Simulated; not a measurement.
**V_O (site 1) in NbPO5 (P4/nmm), charge +1**

Wanted: the geometry of V_O (site 1) at charge +1 in NbPO5 (P4/nmm), and the states that it brings. We take a cell of 56 host atoms with 1 O taken out.

Method: plane-wave PAW DFT, PBEsol; relaxation and single points of a defect supercell at fixed charge in a uniform background.

### 1. The starting structure

The cell holds 55 atoms: 8 Nb, 8 P and 39 O. Its edges and angles: a = 9.119 Å, b = 9.119 Å, c = 8.146 Å, α = 90.0°, β = 90.0°, γ = 90.0°. It derives from NbPO5 (space group P4/nmm). Nearest the centre at fractional (0.598, 0.402, 0.642): P34 at 1.54 Å, Nb30 at 1.98 Å, O37 at 2.50 Å, O40 at 2.50 Å, O54 at 2.52 Å, O53 at 2.78 Å, O51 at 2.78 Å, O16 at 2.82 Å. The cell carries charge +1.

Coordinates:

```xyz
55
Lattice="6.4483 6.4483 0.0000 -6.4483 6.4483 0.0000 0.0000 0.0000 8.1461" Properties=species:S:1:pos:R:3 pbc="T T T"
Nb   -3.2242    6.4483    0.9018
Nb    3.2242    6.4483    0.9018
Nb    0.0000    3.2242    3.1712
Nb    0.0000    9.6725    3.1712
P     0.0000    0.0000    2.0365
P     0.0000    6.4483    2.0365
P    -3.2242    3.2242    2.0365
P     3.2242    3.2242    2.0365
O     0.0000    5.1904    2.9175
O     0.0000   11.6387    2.9175
O     0.0000    1.2580    2.9175
O     0.0000    7.7063    2.9175
O     0.0000    3.2242    0.8671
O     0.0000    9.6725    0.8671
O    -3.2242    6.4483    3.2059
O     3.2242    6.4483    3.2059
O    -1.9662    3.2242    2.9175
O    -1.9662    9.6725    2.9175
O     1.9662    3.2242    2.9175
O     1.9662    9.6725    2.9175
O    -5.1904    6.4483    1.1555
O     1.2580    6.4483    1.1555
O    -3.2242    8.4145    1.1555
O     3.2242    8.4145    1.1555
O    -3.2242    4.4821    1.1555
O     3.2242    4.4821    1.1555
O    -1.2580    6.4483    1.1555
O     5.1904    6.4483    1.1555
Nb   -3.2242    6.4483    4.9749
Nb    3.2242    6.4483    4.9749
Nb    0.0000    3.2242    7.2442
Nb    0.0000    9.6725    7.2442
P     0.0000    0.0000    6.1096
P     0.0000    6.4483    6.1096
P    -3.2242    3.2242    6.1096
P     3.2242    3.2242    6.1096
O     0.0000    5.1904    6.9906
O     0.0000   11.6387    6.9906
O     0.0000    1.2580    6.9906
O     0.0000    7.7063    6.9906
O     0.0000    3.2242    4.9402
O     0.0000    9.6725    4.9402
O    -3.2242    6.4483    7.2789
O     3.2242    6.4483    7.2789
O    -1.9662    3.2242    6.9906
O    -1.9662    9.6725    6.9906
O     1.9662    3.2242    6.9906
O     1.9662    9.6725    6.9906
O    -5.1904    6.4483    5.2285
O    -3.2242    8.4145    5.2285
O     3.2242    8.4145    5.2285
O    -3.2242    4.4821    5.2285
O     3.2242    4.4821    5.2285
O    -1.2580    6.4483    5.2285
O     5.1904    6.4483    5.2285
```

Known beforehand: the electronic dielectric constant, (4.22, 4.22, 4.06), and the static one, (14.19, 14.19, 7.81), computed on the host (DFPT, PBEsol).

The cell's shortest repeat is 8.1 Å.

Spin is on, and the cell's moment is fixed at 1 μB.

### 2. Relaxation, PBEsol

Each atom starts 0.05 Å or so off its site in a random direction: a symmetric start keeps its symmetry, and would miss off-centre moves and Jahn–Teller distortions. Forces are taken at the zone centre alone. The cell holds 1 electron fewer than the neutral one, with a uniform background that keeps it neutral on the whole. The electron count is odd, so at least one spin is unpaired; this run locks the moment at 1 μB.

The input, qp1_M1.relax/input.yaml:

```yaml
crystal:
  lattice:
    - [6.44834413, 6.44834413, 0.0]
    - [-6.44834413, 6.44834413, 0.0]
    - [0.0, 0.0, 4.0730385]
  atoms:
    - { symbol: Nb, position: [0.25, 0.75, 0.22141406] }
    - { symbol: Nb, position: [0.75, 0.25, 0.22141406] }
    - { symbol: Nb, position: [0.25, 0.25, 0.77858594] }
    - { symbol: Nb, position: [0.75, 0.75, 0.77858594] }
    - { symbol: P, position: [0.0, 0.0, 0.5] }
    - { symbol: P, position: [0.5, 0.5, 0.5] }
    - { symbol: P, position: [0.0, 0.5, 0.5] }
    - { symbol: P, position: [0.5, 0.0, 0.5] }
    - { symbol: O, position: [0.40245817, 0.40245817, 0.7163047] }
    - { symbol: O, position: [0.90245817, 0.90245817, 0.7163047] }
    - { symbol: O, position: [0.09754183, 0.09754183, 0.7163047] }
    - { symbol: O, position: [0.59754183, 0.59754183, 0.7163047] }
    - { symbol: O, position: [0.25, 0.25, 0.21289873] }
    - { symbol: O, position: [0.75, 0.75, 0.21289873] }
    - { symbol: O, position: [0.25, 0.75, 0.78710127] }
    - { symbol: O, position: [0.75, 0.25, 0.78710127] }
    - { symbol: O, position: [0.09754183, 0.40245817, 0.7163047] }
    - { symbol: O, position: [0.59754183, 0.90245817, 0.7163047] }
    - { symbol: O, position: [0.40245817, 0.09754183, 0.7163047] }
    - { symbol: O, position: [0.90245817, 0.59754183, 0.7163047] }
    - { symbol: O, position: [0.09754183, 0.90245817, 0.2836953] }
    - { symbol: O, position: [0.59754183, 0.40245817, 0.2836953] }
    - { symbol: O, position: [0.40245817, 0.90245817, 0.2836953] }
    - { symbol: O, position: [0.90245817, 0.40245817, 0.2836953] }
    - { symbol: O, position: [0.09754183, 0.59754183, 0.2836953] }
    - { symbol: O, position: [0.59754183, 0.09754183, 0.2836953] }
    - { symbol: O, position: [0.40245817, 0.59754183, 0.2836953] }
    - { symbol: O, position: [0.90245817, 0.09754183, 0.2836953] }
  supercell: [1, 1, 2]
  defects: [{ vacancy: 49 }]
total_charge: 1
basis:
  ecutwfc: 420
  xc_grid: 2
hamiltonian:
  xc: pbesol
kpoints:
  mp_grid: { grid: [1, 1, 1] }
magnetization:
  spin_polarized: true
  initial_magnetization: 1
  spin_locking: { lock_magnetization: hard }
scf:
  occupations: { method: fixed }
  max_iter: 80
output:
  forces: true
  charged_corrections: { epsilon: [4.22, 4.22, 4.06], static_epsilon: [14.19, 14.19, 7.81] }
relax:
  f_tol: 0.02
  max_steps: 80
  random_displacement: { amplitude: 0.05, seed: 8121 }
checkpoint:
  write: "../qp1_M1.relax.run"
  compress: false
  write_wavefunctions: true
  write_every: 100000
```

The run is started by

```sh
> dft run input.yaml --threads 4 --pin off --max-ram 6594MiB --backend cpu --events-out ev --progress --plain --runs-dir out
```

Numbers of over 12 decimals in the logs are rounded to 6 here.

What it wrote:

```text
[... repeated set-up lines and file paths are left out, and long positions are rounded to six places ...]
Engine: dft, aarch64-unknown-linux-gnu
Pseudopotentials: kind: paw
Pseudopotential: Nb, paw, valence charge 13, recommended cutoff 420 eV (normal), Nb.paw
Pseudopotential: P, paw, valence charge 5, recommended cutoff 420 eV (normal), P.paw
Pseudopotential: O, paw, valence charge 6, recommended cutoff 420 eV (normal), O.paw
Functional definition: PBEsol
  exchange = pbesol_x
  correlation = pbesol_c
Crystal: 55 atoms, lattice volume = 677.446 Å³
Basis set: ecut = 420 eV, 13311 PW (Γ), exchange–correlation on 128×128×120 points (8 copies of the dense FFT grid, shifted against one another)
Bands: 244, of which v1, the nominal top of the filled ones, is band 189 counted from 1 (188 counted from 0)
Symmetry: 1 space group operations
k-points: 1
Non-local potential: Nb, projectors of the file, l = 0: 3, l = 1: 2, l = 2: 2, l = 3: 1
Non-local potential: P, projectors of the file, l = 0: 2, l = 1: 2, l = 2: 2
Non-local potential: O, projectors of the file, l = 0: 2, l = 1: 2, l = 2: 1
PAW form: soft (Blöchl's): semilocal exchange-correlation on the pseudo side does not see the compensation charge
PAW frozen core: Nb, regenerated for the run's functional, and the local potential with it (the file was generated under x = pbe(κ = 0.804, μ = 0.219515), c = pbe(β = 0.066725))
PAW frozen core: P, regenerated for the run's functional, and the local potential with it (the file was generated under x = pbe(κ = 0.804, μ = 0.219515), c = pbe(β = 0.066725))
PAW frozen core: O, regenerated for the run's functional, and the local potential with it (the file was generated under x = pbe(κ = 0.804, μ = 0.219515), c = pbe(β = 0.066725))
PAW one-centre angular grid: Nb, 590 points (default); XC on 64 Gauss nodes
PAW one-centre angular grid: P, 110 points (default); XC on 64 Gauss nodes
PAW one-centre angular grid: O, 110 points (default); XC on 64 Gauss nodes
Initial density: superposition of atomic densities (chi_scale 0.1, normalization cell, long waves kept (reshape's long-wave potential 0.19 eV rms))
Starting moments: Σ|m| = 1 μB on 55 of 55 sites
Initial wavefunctions: pseudopotential atomic-orbital guess
Functional: x = pbesol(κ = 0.804, μ = 0.123457), c = pbesol(β = 0.046)
SCF iter   1: F=—  HF=-63815.279333 eV  |F-HF|=—  |Δ(HF+E_count)|=         —  Δρ=5.46e-2 (↑5.32e-2 ↓5.46e-2)  dr2=7.28e1  dr2_m=1.61e-1  M=1.000 μB ∫|m|=1.048 μB  β_m=0.30  ethr=3.10e-3  ⟨swp⟩=5.0  Hψ=1592  notcnv=0  defer=104
preconditioner: auto → Resta (q_TF=auto, 2.474 Å⁻¹)  ε∞=4.3  [insulator: Δε(μ)=1.724 eV  Ē_g=13.832 eV  n_scr=162 (ndim 8)  ℏωp=25.2 eV  f_vac=0.003  ε∞_Penn≈4.3]
spin=Collinear: Resta preconditioning applied to the charge; magnetization (m = ρ↑ − ρ↓) channel mixes plain (no charge-response kernel on spin).
SCF iter   2: F=—  HF=-63800.515635 eV  |F-HF|=—  |Δ(HF+E_count)|=    1.48e1  Δρ=2.83e-2 (↑2.75e-2 ↓2.83e-2)  dr2=1.76e1  dr2_m=8.03e-2  M=1.000 μB ∫|m|=1.040 μB  β_m=0.41  ethr=3.10e-3  ⟨swp⟩=3.0  Hψ=828  notcnv=0  defer=106
SCF iter   3: F=—  HF=-63796.782299 eV  |F-HF|=—  |Δ(HF+E_count)|=    3.73e0  Δρ=1.32e-2 (↑1.30e-2 ↓1.32e-2)  dr2=2.82e0  dr2_m=2.35e-2  M=1.000 μB ∫|m|=1.054 μB  β_m=0.54  ethr=3.10e-3  ⟨swp⟩=2.0  Hψ=726  notcnv=0  defer=107
SCF iter   4: F=—  HF=-63796.474970 eV  |F-HF|=—  |Δ(HF+E_count)|=   3.07e-1  Δρ=4.67e-3 (↑4.67e-3 ↓4.63e-3)  dr2=3.92e-1  dr2_m=1.72e-3  M=1.000 μB ∫|m|=1.053 μB  β_m=0.56  ethr=7.48e-4  ⟨swp⟩=3.0  Hψ=682  notcnv=0  defer=107
SCF iter   5: F=—  HF=-63796.483805 eV  |F-HF|=—  |Δ(HF+E_count)|=   8.84e-3  Δρ=1.81e-3 (↑1.81e-3 ↓1.80e-3)  dr2=9.92e-2  dr2_m=1.69e-4  M=1.000 μB ∫|m|=1.052 μB  β_m=0.57  ethr=1.04e-4  ⟨swp⟩=3.0  Hψ=685  notcnv=0  defer=107
SCF iter   6: F=—  HF=-63796.497052 eV  |F-HF|=—  |Δ(HF+E_count)|=   1.32e-2  Δρ=8.90e-4 (↑8.90e-4 ↓8.80e-4)  dr2=2.31e-2  dr2_m=1.43e-5  M=1.000 μB ∫|m|=1.052 μB  β_m=0.54  ethr=2.63e-5  ⟨swp⟩=3.0  Hψ=704  notcnv=0  defer=107
SCF iter   7: F=—  HF=-63796.500584 eV  |F-HF|=—  |Δ(HF+E_count)|=   3.53e-3  Δρ=3.78e-4 (↑3.71e-4 ↓3.78e-4)  dr2=3.44e-3  dr2_m=7.62e-6  M=1.000 μB ∫|m|=1.052 μB  β_m=0.72  ethr=6.13e-6  ⟨swp⟩=2.5  Hψ=639  notcnv=0  defer=107
SCF iter   8: F=—  HF=-63796.505872 eV  |F-HF|=—  |Δ(HF+E_count)|=   5.29e-3  Δρ=2.10e-4 (↑2.08e-4 ↓2.10e-4)  dr2=1.17e-3  dr2_m=9.97e-7  M=1.000 μB ∫|m|=1.052 μB  β_m=0.60  ethr=9.12e-7  ⟨swp⟩=2.5  Hψ=735  notcnv=0  defer=107
SCF iter   9: F=—  HF=-63796.505953 eV  |F-HF|=—  |Δ(HF+E_count)|=   8.07e-5  Δρ=6.23e-5 (↑6.17e-5 ↓6.23e-5)  dr2=9.53e-5  dr2_m=3.96e-7  M=1.000 μB ∫|m|=1.052 μB  β_m=0.65  ethr=3.11e-7  ⟨swp⟩=3.0  Hψ=680  notcnv=0  defer=107
SCF iter  10: F=—  HF=-63796.505999 eV  |F-HF|=—  |Δ(HF+E_count)|=   4.65e-5  Δρ=2.90e-5 (↑2.90e-5 ↓2.89e-5)  dr2=2.10e-5  dr2_m=1.28e-7  M=1.000 μB ∫|m|=1.052 μB  β_m=0.70  ethr=2.53e-8  ⟨swp⟩=3.0  Hψ=695  notcnv=0  defer=107
SCF iter  11: F=-63796.506010 eV  HF=-63796.506012 eV  |F-HF|=2.16e-6  |Δ(HF+E_count)|=   1.30e-5  Δρ=1.89e-5 (↑1.86e-5 ↓1.89e-5)  dr2=9.99e-6  dr2_m=2.91e-8  M=1.000 μB ∫|m|=1.052 μB  ethr=2.65e-9  ⟨swp⟩=4.0  Hψ=1356  notcnv=0
SCF 1 converged in 11 iterations: F = -63796.506010 eV  dr2 = 9.99e-6
  greatest PAW one-centre occupation: 0.998 electrons in one spin orbital (limit 2), on the Nb atom at site 1 (counted from 0), in its partial waves of l = 0
relax step   1: F+E_penalty+E_count = -63796.50600991 eV  Δ(F+E_penalty+E_count) = +0.000e0 eV  max|allowed force component| = 4.717e0 eV/Å  Δτ_max = 0.0000 Å  (11 SCF iters, dr2 threshold 1.00e-5 eV, accepted)
[... the SCF cycles and remarks between the steps are left out from here to the last step ...]
relax step   2: F+E_penalty+E_count = -63798.37420545 eV  Δ(F+E_penalty+E_count) = -1.868e0 eV  max|allowed force component| = 2.711e0 eV/Å  Δτ_max = 0.1354 Å  (7 SCF iters, dr2 threshold 1.00e-4 eV, accepted)
relax step   3: F+E_penalty+E_count = -63799.17093447 eV  Δ(F+E_penalty+E_count) = -7.967e-1 eV  max|allowed force component| = 1.691e0 eV/Å  Δτ_max = 0.1960 Å  (7 SCF iters, dr2 threshold 1.00e-4 eV, accepted)
relax step   4: F+E_penalty+E_count = -63799.32385092 eV  Δ(F+E_penalty+E_count) = -1.529e-1 eV  max|allowed force component| = 7.284e-1 eV/Å  Δτ_max = 0.0567 Å  (6 SCF iters, dr2 threshold 1.00e-4 eV, accepted)
relax step   5: F+E_penalty+E_count = -63799.39117884 eV  Δ(F+E_penalty+E_count) = -6.733e-2 eV  max|allowed force component| = 2.281e-1 eV/Å  Δτ_max = 0.0725 Å  (6 SCF iters, dr2 threshold 9.85e-5 eV, accepted)
[...]
relax step   9: F+E_penalty+E_count = -63799.44052960 eV  Δ(F+E_penalty+E_count) = -1.056e-2 eV  max|allowed force component| = 7.373e-2 eV/Å  Δτ_max = 0.0487 Å  (10 SCF iters, accepted)
relax step  10: F+E_penalty+E_count = -63799.44418574 eV  Δ(F+E_penalty+E_count) = -3.656e-3 eV  max|allowed force component| = 3.586e-2 eV/Å  Δτ_max = 0.0500 Å  (8 SCF iters, dr2 threshold 1.34e-6 eV, accepted)
relax step  11: F+E_penalty+E_count = -63799.44438300 eV  Δ(F+E_penalty+E_count) = -1.973e-4 eV  max|allowed force component| = 2.904e-2 eV/Å  Δτ_max = 0.0201 Å  (8 SCF iters, accepted)
relax step  12: F+E_penalty+E_count = -63799.44413863 eV  Δ(F+E_penalty+E_count) = +2.444e-4 eV  max|allowed force component| = 5.125e-2 eV/Å  Δτ_max = 0.0118 Å  (8 SCF iters, rejected (line search))
SCF iter   1: F=—  HF=-63799.442743 eV  |F-HF|=—  |Δ(HF+E_count)|=         —  Δρ=3.30e-4 (↑3.14e-4 ↓3.30e-4)  dr2=1.01e-3  dr2_m=1.52e-4  M=1.000 μB ∫|m|=1.043 μB  β_m=0.30  ethr=2.41e-6  ⟨swp⟩=6.0  Hψ=1510  notcnv=0  defer=107
SCF iter   2: F=—  HF=-63799.442721 eV  |F-HF|=—  |Δ(HF+E_count)|=   2.27e-5  Δρ=2.31e-4 (↑2.22e-4 ↓2.31e-4)  dr2=4.50e-4  dr2_m=7.97e-5  M=1.000 μB ∫|m|=1.043 μB  β_m=0.58  ethr=2.69e-7  ⟨swp⟩=2.0  Hψ=585  notcnv=0  defer=107
SCF iter   3: F=—  HF=-63799.442787 eV  |F-HF|=—  |Δ(HF+E_count)|=   6.65e-5  Δρ=9.44e-5 (↑9.03e-5 ↓9.44e-5)  dr2=2.11e-4  dr2_m=3.84e-6  M=1.000 μB ∫|m|=1.043 μB  β_m=0.51  ethr=1.19e-7  ⟨swp⟩=2.5  Hψ=755  notcnv=0  defer=107
SCF iter   4: F=—  HF=-63799.442758 eV  |F-HF|=—  |Δ(HF+E_count)|=   2.92e-5  Δρ=1.85e-5 (↑1.85e-5 ↓1.76e-5)  dr2=6.98e-6  dr2_m=2.16e-7  M=1.000 μB ∫|m|=1.043 μB  β_m=0.60  ethr=5.58e-8  ⟨swp⟩=3.0  Hψ=677  notcnv=0  defer=101
SCF iter   5: F=—  HF=-63799.444616 eV  |F-HF|=—  |Δ(HF+E_count)|=   1.86e-3  Δρ=1.01e-5 (↑1.01e-5 ↓9.89e-6)  dr2=2.50e-6  dr2_m=4.55e-8  M=1.000 μB ∫|m|=1.043 μB  β_m=0.60  ethr=1.85e-9  ⟨swp⟩=3.0  Hψ=819  notcnv=0  defer=104
SCF iter   6: F=—  HF=-63799.444616 eV  |F-HF|=—  |Δ(HF+E_count)|=   1.74e-7  Δρ=3.94e-6 (↑3.94e-6 ↓3.87e-6)  dr2=3.78e-7  dr2_m=9.26e-9  M=1.000 μB ∫|m|=1.043 μB  β_m=0.62  ethr=6.64e-10  ⟨swp⟩=2.0  Hψ=645  notcnv=0  defer=104
SCF iter   7: F=—  HF=-63799.444616 eV  |F-HF|=—  |Δ(HF+E_count)|=   8.61e-8  Δρ=1.96e-6 (↑1.96e-6 ↓1.92e-6)  dr2=1.12e-7  dr2_m=1.32e-9  M=1.000 μB ∫|m|=1.043 μB  β_m=0.62  ethr=2.65e-11  ⟨swp⟩=5.0  Hψ=1485  notcnv=0
SCF iter   8: F=-63799.444616 eV  HF=-63799.444616 eV  |F-HF|=1.83e-9  |Δ(HF+E_count)|=   2.41e-8  Δρ=7.02e-7 (↑7.02e-7 ↓6.70e-7)  dr2=1.38e-8  dr2_m=1.61e-10  M=1.000 μB ∫|m|=1.043 μB  ethr=2.65e-11  ⟨swp⟩=4.0  Hψ=1178  notcnv=0
SCF 13 converged in 8 iterations: F = -63799.444616 eV  dr2 = 1.38e-8
relax step  13: F+E_penalty+E_count = -63799.44461646 eV  Δ(F+E_penalty+E_count) = -2.335e-4 eV  max|allowed force component| = 1.379e-2 eV/Å  Δτ_max = 0.0055 Å  (8 SCF iters, accepted)
NSCF: frozen V_eff on 1 k-points
the band table was solved once a step of the walk had ended and its energy, with any forces and stress, was formed, with the checks that follow a solve (2291 applications of the Hamiltonian). They found nothing against the state; [...]
SCF converged after 8 iterations
Stability checked in part: among states of this total moment the steps that led to this state did not find it unstable. No probe was made; neither looks for a lower state of another moment (fixed_total_moment; see scf.lower_state_search)
Magnetization: 1.0000 μB (189.0000 up, 188.0000 down)
Absolute magnetization: 1.0503 μB (∫|ρ↑−ρ↓|, with the PAW one-centre terms)
Spin contamination: 0.0020 ħ² per cell (⟨S²⟩ above its minimum at these occupations)
Per-site moments (μB) at R_I (Å): [(0.000925893, 0.724270), (0.00223295, 0.739917), (-6.065446665232608e-5, 0.723895), [... 52 left out ...]
Free energy (F): -63799.444616 eV
Harris-Foulkes:  -63799.444616 eV  (|F-HF|=1.83e-9)
Internal energy: -63799.444616 eV  (E = F + TS)
E sigma→0 (E₀):  -63799.444616 eV
Fermi energy:    6.265606 (↑ 6.265606, ↓ 5.512806) eV
--- Per-component energies (eV) ---
  E_band       = -2455.955694
  E_kinetic    = 10617.823976
  E_local      = -25775.318545  (includes V_loc(G=0)·N_el)
  E_nonlocal   = 3062.891484
  E_hartree    = 8891.092620
  E_xc         = -4715.924045
  E_vxc        = -5817.608435  (∫ρ·V_xc dr)
  E_paw        = -34518.310520  (= ΣΔE_a)
  E_vpaw       = -2326.026598  (= ΣTr[D̂ρ^β])
  E_aug_tail   = 0.096616  (compensation charges beyond the density's cutoff)
  E_ewald      = -21365.050870
  E_core_change = 3.254668  (= ΣΔE_core)
  E_smearing   = -0.000000  (= −TS)
  E_closure    = -0.000000  (closes the sum)
  E_deformation_potential = 14.126308  (in the stress; not in F)
  Σ components = -63799.444616   (vs F -63799.444616, Δ=0.00e0)
--- Forces (eV/Å), atoms counted from 1 ---
  atom   1  Nb     0.00065241     0.00290461     0.00215762
  atom   2  Nb    -0.00260602     0.00382939     0.00119449
  [... 9 atoms left out ...]
  atom  12  O      0.00150775     0.00094756    -0.00011679
  [... 3 atoms left out ...]
  atom  16  O      0.00436429    -0.00145248     0.00296933
  [... 13 atoms left out ...]
  atom  30  Nb    -0.00849265     0.00071717     0.00125338
  [... 3 atoms left out ...]
  atom  34  P      0.00416663     0.00055018    -0.00025993
  [... 2 atoms left out ...]
  atom  37  O     -0.00401898    -0.00110903    -0.00077275
  [... 2 atoms left out ...]
  atom  40  O     -0.00491414    -0.00063189     0.00036904
  [... 3 atoms left out ...]
  atom  44  O      0.00338934     0.00093256    -0.00044643
  [... 6 atoms left out ...]
  atom  51  O     -0.00001419    -0.00617571    -0.00064216
  [... 1 atom left out ...]
  atom  53  O      0.00080222     0.00329101     0.00009985
  atom  54  O      0.00835817     0.00216462    -0.00273712
  [... 1 atom left out ...]
  max |Σ_I F_I| component: 4.29e-5 eV/Å
--- Charged-cell corrections in eV (Makov–Payne, q = +1.000 e, ε = [14.190, 14.190, 7.810]) ---
  F (periodic)     = -63799.444616  (uncorrected; the corrections below are reported, never added to it)
  E_corr1          = +0.197623  (monopole, q²α_M/2ε̄L, of the cell on which ε is isotropic)
  F Makov-Payne    = -63799.246993  (F + E_corr1; no measured alignment; for a localised charge, not one spread in a band: unchecked)
  no potential alignment in this run, which stands beside a crystal: run the host's input off dft write-host-input, and read the two finished runs by dft place-levels (neither reads a slab, a wire or a sheet, whose cell leaves a vacuum)
--- Band table (eV) ---
  k-point 0 ↑: bands = ["-49.3332", "-49.2274", "-49.0606", "-49.0549", [... 236 left out ...] "15.4391", "15.5327", "15.6222", "15.6977"]
  k-point 0 ↓: bands = ["-49.3299", "-49.2136", "-49.0497", "-49.0483", [... 236 left out ...] "15.4569", "15.5818", "15.6259", "15.7031"]
--- Relaxed structure (13 steps of the walk, 10 accepted, 0 SCFs on fresh bases) ---
  F+E_penalty+E_count = -63799.44461646 eV   max|allowed force component| = 1.379e-2 eV/Å
  atoms:
    - { symbol: Nb, position: [0.249653, 0.750191, 0.107297] }
    - { symbol: Nb, position: [0.746359, 0.253485, 0.106564] }
    [... 9 atoms left out ...]
    - { symbol: O, position: [0.597436, 0.597441, 0.362264] }
    [... 3 atoms left out ...]
    - { symbol: O, position: [0.723451, 0.276287, 0.417874] }
    [... 13 atoms left out ...]
    - { symbol: Nb, position: [0.762445, 0.236737, 0.623631] }
    [... 3 atoms left out ...]
    - { symbol: P, position: [0.502613, 0.496290, 0.746287] }
    [... 2 atoms left out ...]
    - { symbol: O, position: [0.414027, 0.389696, 0.851997] }
    [... 2 atoms left out ...]
    - { symbol: O, position: [0.609303, 0.587113, 0.850162] }
    [... 3 atoms left out ...]
    - { symbol: O, position: [0.731680, 0.268240, 0.887604] }
    [... 6 atoms left out ...]
    - { symbol: O, position: [0.896332, 0.404160, 0.653304] }
    [... 1 atom left out ...]
    - { symbol: O, position: [0.594781, 0.103606, 0.653743] }
    - { symbol: O, position: [0.404740, 0.593218, 0.639987] }
    [... 1 atom left out ...]
```

Wall time 79 s (4 threads of Arm Neoverse V2, shared host); peak memory 1.3 GiB; 5.1 min of CPU time.

(Continued in part 2 of 2.)

[Logs are printed without paths, hosts, clocks, repeated set-up lines and the standing remarks that a program may print on its own settings, such as how far it seeks lower states.]

[Hosts, paths, dates, database ids (printed as entryN), source tags and the programs' standing remarks are cut or masked in the printed files.]

[A defect's name tells the site on which it was built; relaxed atoms can leave that site.]

[For some hosts the program warned that the k-mesh of the response run may be too coarse for force constants and the static dielectric constant; such warnings are not shown here.]
